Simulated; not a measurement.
# ThTi2O6 (C2/m) (108 atoms) in motion, part 2 of 3

Aim: follow ThTi2O6 (C2/m) (108 atoms) for a short time with forces from DFT, then look at structure and electrons in the last frame.

Kohn-Sham DFT, PBE, PAW (set soft_2), plane waves.

The cell: 12 Th, 24 Ti and 72 O. Only the Γ point is sampled, in a cell whose shortest periodic width is 9 Å. Spin–orbit coupling is left out.

So far. Step 2 (Single point at the start): Neighbours are counted within 2.64 Å (O-Ti), 3.18 Å (O-Th).

## Step 3: Dynamics at 300 K

A Nosé–Hoover thermostat steers the temperature while disturbing the dynamics little. The time step is 1.0 fs.

The input, input.yaml:

```yaml
crystal:
  lattice:
    - [9.822, 0.0, 0.0]
    - [0.0, 11.472, 0.0]
    - [-6.78784, 0.0, 12.32665]
  atoms:
    [... the 108 atom lines of step 2 ...]
kpoints:
  mp_grid: { grid: [1, 1, 1] }
hamiltonian:
  xc: pbe
scf:
  occupations: { method: gaussian, width: 0.05 }
output:
  forces: true
  stress: true
md:
  timestep: 1.0
  n_steps: 150
  ensemble: nvt_nose_hoover
  temperature: 300
  initial_velocities: maxwell_boltzmann
  seed: 5271
```

Run with:

```console
> dft run input.yaml --threads 4 --pin off --max-ram 8192MiB --backend cpu --events-out ev --progress --plain --runs-dir out
```

Numbers of over 12 decimals in the logs are rounded to 6 here.

What it wrote:

```text
Warning: md: disabling space-group detection — thermal motion breaks the input geometry's symmetry, so no spatial operation reduces the k-mesh or symmetrises the density; time reversal is kept, so that k and −k are solved as one point where they differ and the mesh holds both, and exact exchange and, on two spinor components, a DFT+U term hold to it where the run has them: [...]
Warning: output.stress: scf.convergence.dr2_threshold = 1e-7 eV (the SCF's general default) is looser than the 1.08e-8 eV advised for a printed stress (1e-10 eV for each atom of the cell: 108). What an SCF threshold leaves in a stress goes as its square root, and in the free energy as the threshold itself, and one threshold admits the most on a small cell: [...]
[...]
Crystal: 108 atoms, lattice volume = 1388.942 Å³
Basis set: ecut = 420 eV, 27193 PW (Γ), exchange–correlation on 144×160×192 points (8 copies of the dense FFT grid, shifted against one another)
Bands: 540, of which v1, the nominal top of the filled ones, is band 432 counted from 1 (431 counted from 0)
Symmetry: 1 space group operations
k-points: 1
[...]
SCF iter   1: F=—  HF=-259828.815872 eV  |F-HF|=—  |Δ(HF+E_count)|=         —  Δρ=2.71e-3  dr2=4.20e-2  ethr=1.77e-3  ⟨swp⟩=5.0  Hψ=2134  notcnv=0  defer=2
[...]
SCF iter  10: F=-259828.865931 eV  HF=-259828.865931 eV  |F-HF|=6.87e-9  |Δ(HF+E_count)|=   1.77e-8  Δρ=1.09e-6  dr2=2.00e-8  ethr=1.16e-11  ⟨swp⟩=4.0  Hψ=1596  notcnv=0
SCF 1 converged in 10 iterations: F = -259828.865931 eV  dr2 = 2.00e-8
[...]
md step     0: t =     0.00 fs  T =   300.0 K  F+E_penalty+E_count = -259828.86593084 eV  E_kin = 4.149246 eV  conserved = -259824.71668487 eV  P_inst = 4.8464 GPa  (10 SCF iters)
[... from here on, the SCF cycles and remarks between the steps are left out ...]
md step     1: t =     1.00 fs  T =   303.1 K  F+E_penalty+E_count = -259828.90945804 eV  E_kin = 4.192609 eV  conserved = -259824.71684779 eV  P_inst = 4.8209 GPa  (9 SCF iters)
md step     2: t =     2.00 fs  T =   309.5 K  F+E_penalty+E_count = -259828.99814469 eV  E_kin = 4.280900 eV  conserved = -259824.71723289 eV  P_inst = 4.7784 GPa  (9 SCF iters)
md step     3: t =     3.00 fs  T =   318.7 K  F+E_penalty+E_count = -259829.12560306 eV  E_kin = 4.407735 eV  conserved = -259824.71781587 eV  P_inst = 4.7205 GPa  (9 SCF iters)
md step     4: t =     4.00 fs  T =   330.0 K  F+E_penalty+E_count = -259829.28228164 eV  E_kin = 4.563576 eV  conserved = -259824.71855471 eV  P_inst = 4.6492 GPa  (9 SCF iters)
md step     5: t =     5.00 fs  T =   342.5 K  F+E_penalty+E_count = -259829.45614754 eV  E_kin = 4.736407 eV  conserved = -259824.71939467 eV  P_inst = 4.5675 GPa  (4 SCF iters)
md step     6: t =     6.00 fs  T =   355.2 K  F+E_penalty+E_count = -259829.63359249 eV  E_kin = 4.912634 eV  conserved = -259824.72027215 eV  P_inst = 4.4786 GPa  (3 SCF iters)
md step     7: t =     7.00 fs  T =   367.2 K  F+E_penalty+E_count = -259829.80048668 eV  E_kin = 5.078149 eV  conserved = -259824.72111586 eV  P_inst = 4.3861 GPa  (3 SCF iters)
md step     8: t =     8.00 fs  T =   377.4 K  F+E_penalty+E_count = -259829.94329021 eV  E_kin = 5.219431 eV  conserved = -259824.72185511 eV  P_inst = 4.2935 GPa  (3 SCF iters)
md step     9: t =     9.00 fs  T =   385.0 K  F+E_penalty+E_count = -259830.05012205 eV  E_kin = 5.324616 eV  conserved = -259824.72242988 eV  P_inst = 4.2044 GPa  (3 SCF iters)
md step    10: t =    10.00 fs  T =   389.3 K  F+E_penalty+E_count = -259830.11169517 eV  E_kin = 5.384430 eV  conserved = -259824.72279663 eV  P_inst = 4.1219 GPa  (9 SCF iters)
md step    11: t =    11.00 fs  T =   389.9 K  F+E_penalty+E_count = -259830.12203765 eV  E_kin = 5.392918 eV  conserved = -259824.72292989 eV  P_inst = 4.0487 GPa  (4 SCF iters)
md step    12: t =    12.00 fs  T =   386.7 K  F+E_penalty+E_count = -259830.07894481 eV  E_kin = 5.347897 eV  conserved = -259824.72282037 eV  P_inst = 3.9871 GPa  (4 SCF iters)
md step    13: t =    13.00 fs  T =   379.7 K  F+E_penalty+E_count = -259829.98412888 eV  E_kin = 5.251108 eV  conserved = -259824.72247712 eV  P_inst = 3.9386 GPa  (4 SCF iters)
md step    14: t =    14.00 fs  T =   369.3 K  F+E_penalty+E_count = -259829.84306405 eV  E_kin = 5.108052 eV  conserved = -259824.72192702 eV  P_inst = 3.9040 GPa  (3 SCF iters)
md step    15: t =    15.00 fs  T =   356.3 K  F+E_penalty+E_count = -259829.66454221 eV  E_kin = 4.927549 eV  conserved = -259824.72121254 eV  P_inst = 3.8838 GPa  (4 SCF iters)
md step    16: t =    16.00 fs  T =   341.3 K  F+E_penalty+E_count = -259829.45998153 eV  E_kin = 4.721034 eV  conserved = -259824.72039056 eV  P_inst = 3.8780 GPa  (3 SCF iters)
md step    17: t =    17.00 fs  T =   325.5 K  F+E_penalty+E_count = -259829.24254107 eV  E_kin = 4.501676 eV  conserved = -259824.71952347 eV  P_inst = 3.8859 GPa  (3 SCF iters)
md step    18: t =    18.00 fs  T =   309.7 K  F+E_penalty+E_count = -259829.02611432 eV  E_kin = 4.283366 eV  conserved = -259824.71867517 eV  P_inst = 3.9069 GPa  (3 SCF iters)
md step    19: t =    19.00 fs  T =   295.0 K  F+E_penalty+E_count = -259828.82427191 eV  E_kin = 4.079656 eV  conserved = -259824.71791089 eV  P_inst = 3.9402 GPa  (3 SCF iters)
md step    20: t =    20.00 fs  T =   282.2 K  F+E_penalty+E_count = -259828.64923533 eV  E_kin = 3.902737 eV  conserved = -259824.71728913 eV  P_inst = 3.9849 GPa  (9 SCF iters)
md step    21: t =    21.00 fs  T =   272.0 K  F+E_penalty+E_count = -259828.51095296 eV  E_kin = 3.762522 eV  conserved = -259824.71685755 eV  P_inst = 4.0402 GPa  (4 SCF iters)
md step    22: t =    22.00 fs  T =   265.1 K  F+E_penalty+E_count = -259828.41634916 eV  E_kin = 3.665897 eV  conserved = -259824.71665089 eV  P_inst = 4.1059 GPa  (4 SCF iters)
md step    23: t =    23.00 fs  T =   261.5 K  F+E_penalty+E_count = -259828.36880111 eV  E_kin = 3.616212 eV  conserved = -259824.71668460 eV  P_inst = 4.1817 GPa  (3 SCF iters)
[...]
md step   143: t =   143.00 fs  T =   288.8 K  F+E_penalty+E_count = -259828.93586821 eV  E_kin = 3.993999 eV  conserved = -259824.72091275 eV  P_inst = 2.9978 GPa  (3 SCF iters)
md step   144: t =   144.00 fs  T =   288.3 K  F+E_penalty+E_count = -259828.93057388 eV  E_kin = 3.987219 eV  conserved = -259824.72097674 eV  P_inst = 2.8663 GPa  (4 SCF iters)
md step   145: t =   145.00 fs  T =   286.2 K  F+E_penalty+E_count = -259828.90236530 eV  E_kin = 3.957697 eV  conserved = -259824.72088050 eV  P_inst = 2.7508 GPa  (3 SCF iters)
md step   146: t =   146.00 fs  T =   282.5 K  F+E_penalty+E_count = -259828.85239867 eV  E_kin = 3.906594 eV  conserved = -259824.72063322 eV  P_inst = 2.6538 GPa  (3 SCF iters)
md step   147: t =   147.00 fs  T =   277.5 K  F+E_penalty+E_count = -259828.78427857 eV  E_kin = 3.837510 eV  conserved = -259824.72025630 eV  P_inst = 2.5772 GPa  (3 SCF iters)
md step   148: t =   148.00 fs  T =   271.6 K  F+E_penalty+E_count = -259828.70371589 eV  E_kin = 3.756140 eV  conserved = -259824.71978205 eV  P_inst = 2.5221 GPa  (3 SCF iters)
md step   149: t =   149.00 fs  T =   265.3 K  F+E_penalty+E_count = -259828.61803514 eV  E_kin = 3.669788 eV  conserved = -259824.71924838 eV  P_inst = 2.4891 GPa  (3 SCF iters)
md step   150: t =   150.00 fs  T =   259.3 K  F+E_penalty+E_count = -259828.53557133 eV  E_kin = 3.586762 eV  conserved = -259824.71869466 eV  P_inst = 2.4782 GPa  (9 SCF iters)
SCF converged after 9 iterations
Free energy (F): -259828.535571 eV
[...]
Internal energy: -259828.535571 eV  (E = F + TS)
E sigma→0 (E₀):  -259828.535571 eV
Fermi energy:    9.833381 eV
[...]
--- Forces (eV/Å), atoms counted from 1 ---
  atom   1  Th    -0.57305546     0.51314871     0.63317267
  atom   2  Th    -0.45468866    -0.46272152     0.48091216
  atom   3  Ti     1.18177221     0.56773168    -0.97513409
  atom   4  Ti    -0.82039270     0.14043483     0.64762067
  atom   5  Ti     0.88197564    -0.71817561    -1.79758067
  atom   6  Ti    -0.19383765    -0.46458860     0.11623440
  atom   7  O     -0.87907956     0.94963961     0.82863139
  atom   8  O      1.13753173    -0.26350933    -0.84950341
  atom   9  O     -0.81580437     0.65178163     0.39315557
  atom  10  O      1.57870102     0.32518732    -0.53452554
  atom  11  O     -0.61230665     0.14622635    -0.15246207
  atom  12  O      0.44016082     0.65867445    -0.33327494
  atom  13  O     -0.83826869     0.38698889     1.12874749
  atom  14  O     -0.20316795     0.48701751    -1.22190990
[...]
atom 107  O      0.67157230    -0.04583421     1.11223230
  atom 108  O     -0.22616217     0.39293355    -0.57784286
  max |Σ_I F_I| component: 3.77e-5 eV/Å
--- Stress (GPa, compression-positive) ---
        0.822211       0.061626      -0.343661
        0.061626       4.591379       0.123222
       -0.343661       0.123222       1.185838
  P = ⅓ Tr σ = 2.1998 GPa (21.998 kbar)
--- MD trajectory: 150 steps, t = 0.0 → 150.0 fs ---
  final state: T = 259.3 K   F+E_penalty+E_count = -259828.53557133 eV   E_kin = 3.586762 eV
  conserved energy: peak-to-peak 9.262e-3 eV (8.576e-5 eV/atom) over 150.0 fs
```

Run time: 38 min. Hardware: 4 threads of Arm Neoverse V1, shared host; peak memory 2.7 GiB; 2.5 h of CPU time.

The program notes that the SCF threshold is loose for the stress and it switched symmetry off.

Rows from the run:

```csv
time (fs),T (K),potential (meV/atom),conserved (meV/atom)
0.0,300,0.0,0.00
10.0,389,-11.5,-0.06
20.0,282,2.0,-0.01
30.0,299,-0.4,-0.04
40.0,261,4.4,-0.01
50.0,364,-9.0,-0.05
60.0,314,-2.9,-0.03
70.0,214,9.6,0.00
80.0,307,-2.3,-0.05
90.0,284,0.4,-0.01
100.0,323,-4.7,-0.06
110.0,186,12.8,0.02
120.0,365,-10.2,-0.06
130.0,328,-5.5,-0.02
140.0,282,0.2,-0.03
150.0,259,3.1,-0.02
```

Mean square displacement from the first frame to the last: Th 0.010 Å², Ti 0.0058 Å², O 0.022 Å².

The mean square displacement by time lag:

| time lag (fs) | O (Å²) | Th (Å²) | Ti (Å²) |
| --- | --- | --- | --- |
| 1.0 | 5.2e-5 | 2.2e-6 | 1.3e-5 |
| 4.0 | 8.2e-4 | 3.5e-5 | 2.1e-4 |
| 7.0 | 0.00246 | 1.0e-4 | 6.2e-4 |
| 10.0 | 0.00481 | 2.1e-4 | 0.00124 |
| 13.0 | 0.00768 | 3.5e-4 | 0.00203 |
| 16.0 | 0.0108 | 5.2e-4 | 0.00295 |
| 19.0 | 0.0141 | 7.3e-4 | 0.00396 |
| 22.0 | 0.0171 | 9.5e-4 | 0.00501 |
| 25.0 | 0.0199 | 0.00121 | 0.00608 |
| 28.0 | 0.0223 | 0.00148 | 0.00712 |
| 31.0 | 0.0242 | 0.00177 | 0.00812 |
| 34.0 | 0.0257 | 0.00207 | 0.00905 |
| 38.0 | 0.0271 | 0.00250 | 0.0102 |
| 41.0 | 0.0277 | 0.00283 | 0.0109 |
| 44.0 | 0.0282 | 0.00316 | 0.0115 |
| 47.0 | 0.0287 | 0.00350 | 0.0121 |
| 50.0 | 0.0291 | 0.00385 | 0.0125 |
| 53.0 | 0.0295 | 0.00419 | 0.0129 |
| 56.0 | 0.0300 | 0.00453 | 0.0131 |
| 59.0 | 0.0303 | 0.00488 | 0.0132 |
| 62.0 | 0.0305 | 0.00521 | 0.0133 |
| 65.0 | 0.0306 | 0.00555 | 0.0133 |
| 68.0 | 0.0304 | 0.00587 | 0.0132 |
| 71.0 | 0.0302 | 0.00619 | 0.0130 |
| 75.0 | 0.0297 | 0.00660 | 0.0128 |

Over the second half of 150 fs the temperature averages 293 K with swings of 48 K r.m.s. The conserved energy stays within 0.086 meV/atom, peak to peak. From first frame to last O has the largest mean square displacement, 0.022 Å² at the end; the farthest move is 0.32 Å. The run spans 0.15 ps, too short for its means to be equilibrium values.

## Step 4: Local order late in the run

The g(r) is a mean over the second half; what follows it is taken at the last frame.

Bonds before and after, by the cutoffs listed below:

| pair | bonds before | bonds after | mean before (Å) | mean after (Å) | spread before (Å) | spread after (Å) |
| --- | --- | --- | --- | --- | --- | --- |
| O-Ti | 144 | 144 | 1.965 | 1.992 | 0.127 | 0.109 |
| O-Th | 96 | 96 | 2.506 | 2.454 | 0.264 | 0.248 |

Density 6.08 g/cm³, 12.86 Å³ an atom.

Mean of 14 frames. g(r), total and by pair (bins of 0.2 Å):

| r (Å) | total | O-O | O-Ti | O-Th | Ti-Ti | Ti-Th | Th-Th |
| --- | --- | --- | --- | --- | --- | --- | --- |
| 1.70 | 0.14 | 0.00 | 0.49 | 0.00 | 0.00 | 0.00 | 0.00 |
| 1.90 | 2.08 | 0.00 | 7.04 | 0.00 | 0.00 | 0.00 | 0.00 |
| 2.10 | 1.12 | 0.00 | 3.69 | 0.19 | 0.00 | 0.00 | 0.00 |
| 2.30 | 1.29 | 0.13 | 0.57 | 7.17 | 0.00 | 0.00 | 0.00 |
| 2.50 | 0.62 | 1.02 | 0.00 | 1.10 | 0.00 | 0.00 | 0.00 |
| 2.70 | 1.41 | 2.91 | 0.00 | 0.76 | 0.00 | 0.00 | 0.00 |
| 2.90 | 0.91 | 1.68 | 0.00 | 1.08 | 0.20 | 0.00 | 0.00 |
| 3.10 | 0.93 | 1.60 | 0.00 | 0.09 | 4.12 | 0.00 | 0.00 |
| 3.30 | 0.80 | 1.52 | 0.00 | 0.00 | 2.56 | 0.00 | 0.00 |
| 3.50 | 0.60 | 0.61 | 0.14 | 0.12 | 0.02 | 5.33 | 0.00 |
| 3.70 | 0.88 | 0.58 | 0.92 | 0.54 | 1.02 | 4.12 | 1.46 |
| 3.90 | 1.56 | 1.43 | 1.69 | 0.44 | 2.13 | 3.85 | 4.83 |
| 4.10 | 0.82 | 0.22 | 1.81 | 1.20 | 0.00 | 0.17 | 0.00 |
| 4.30 | 1.10 | 0.38 | 2.63 | 1.03 | 0.00 | 0.00 | 0.00 |
| 4.50 | 1.11 | 0.96 | 1.13 | 2.40 | 0.00 | 0.00 | 0.00 |
| 4.70 | 1.24 | 1.07 | 1.14 | 2.87 | 0.12 | 0.00 | 0.00 |
| 4.90 | 0.86 | 0.60 | 1.37 | 0.72 | 1.71 | 0.00 | 0.00 |
| 5.10 | 0.67 | 0.99 | 0.51 | 0.09 | 0.76 | 0.02 | 2.44 |
| 5.30 | 1.53 | 2.16 | 0.23 | 1.00 | 4.07 | 2.63 | 2.67 |
| 5.50 | 1.05 | 1.38 | 0.10 | 1.39 | 0.22 | 3.49 | 1.53 |
| 5.70 | 0.52 | 0.52 | 0.85 | 0.23 | 0.00 | 0.13 | 0.00 |
| 5.90 | 0.93 | 0.96 | 1.08 | 1.17 | 0.22 | 0.00 | 0.00 |
| 6.10 | 1.02 | 1.04 | 1.14 | 1.11 | 0.48 | 0.77 | 0.00 |
| 6.30 | 0.89 | 1.00 | 0.76 | 0.54 | 1.03 | 1.86 | 0.00 |
| 6.50 | 0.86 | 0.85 | 1.05 | 0.10 | 0.75 | 1.98 | 1.77 |
| 6.70 | 1.25 | 1.23 | 1.21 | 1.15 | 1.39 | 1.50 | 2.42 |
| 6.90 | 1.01 | 0.83 | 1.35 | 1.32 | 0.29 | 0.49 | 0.57 |
| 7.10 | 1.09 | 0.57 | 1.56 | 1.75 | 1.56 | 0.59 | 1.30 |

Bonds by pair of elements; cutoffs follow the first minimum of g(r), held within bounds set by covalent radii, and pairs that aren't listed don't count as bonded:

| pair A-B | cutoff (Å) | bonds | mean length (Å) | spread (Å) | shortest (Å) | B about A | A about B |
| --- | --- | --- | --- | --- | --- | --- | --- |
| O-Ti | 2.64 | 144 | 1.99 | 0.109 | 1.80 | 2 | 6 |
| O-Th | 3.18 | 96 | 2.45 | 0.248 | 2.15 | 1.33 | 8 |

How many atoms have how many bonded neighbours:

| element | mean | 3 | 4 | 6 | 8 |
| --- | --- | --- | --- | --- | --- |
| O | 3.33 | 48 | 24 | 0 | 0 |
| Th | 8 | 0 | 0 | 0 | 12 |
| Ti | 6 | 0 | 0 | 24 | 0 |

Bond angles (no mean is given where the spread exceeds 20°):

| angle | count | mean (°) | spread (°) |
| --- | --- | --- | --- |
| O-Ti-O | 360 | - | - |
| O-Th-O | 336 | - | - |
| Th-O-Ti | 168 | 111 | 15.7 |
| Ti-O-Ti | 96 | - | - |
| Th-O-Th | 24 | 110 | 2.7 |

Bond length by coordination (bonds to H left out):

```csv
element,coordination,atoms,mean bond length (Å)
O,3,48,2.14
O,4,24,2.24
```

For some of the pairs, g(r) has its first main peak near 2.70 Å (O-O), 1.92 Å (O-Ti), 2.34 Å (O-Th), 3.13 Å (Ti-Ti), 3.61 Å (Ti-Th) and 3.82 Å (Th-Th). Counting bonds as in the table, 67 % of O atoms have 3, all Th atoms have 8 and all Ti atoms have 6 bonded neighbours.

(Continued in part 3 of 3.)

[Logs are printed without paths, hosts, clocks, repeated set-up lines and the standing remarks that a program may print on its own settings, such as how far it seeks lower states.]

[Hosts, paths, dates, database ids (printed as entryN), source tags and the programs' standing remarks are cut or masked in the printed files.]
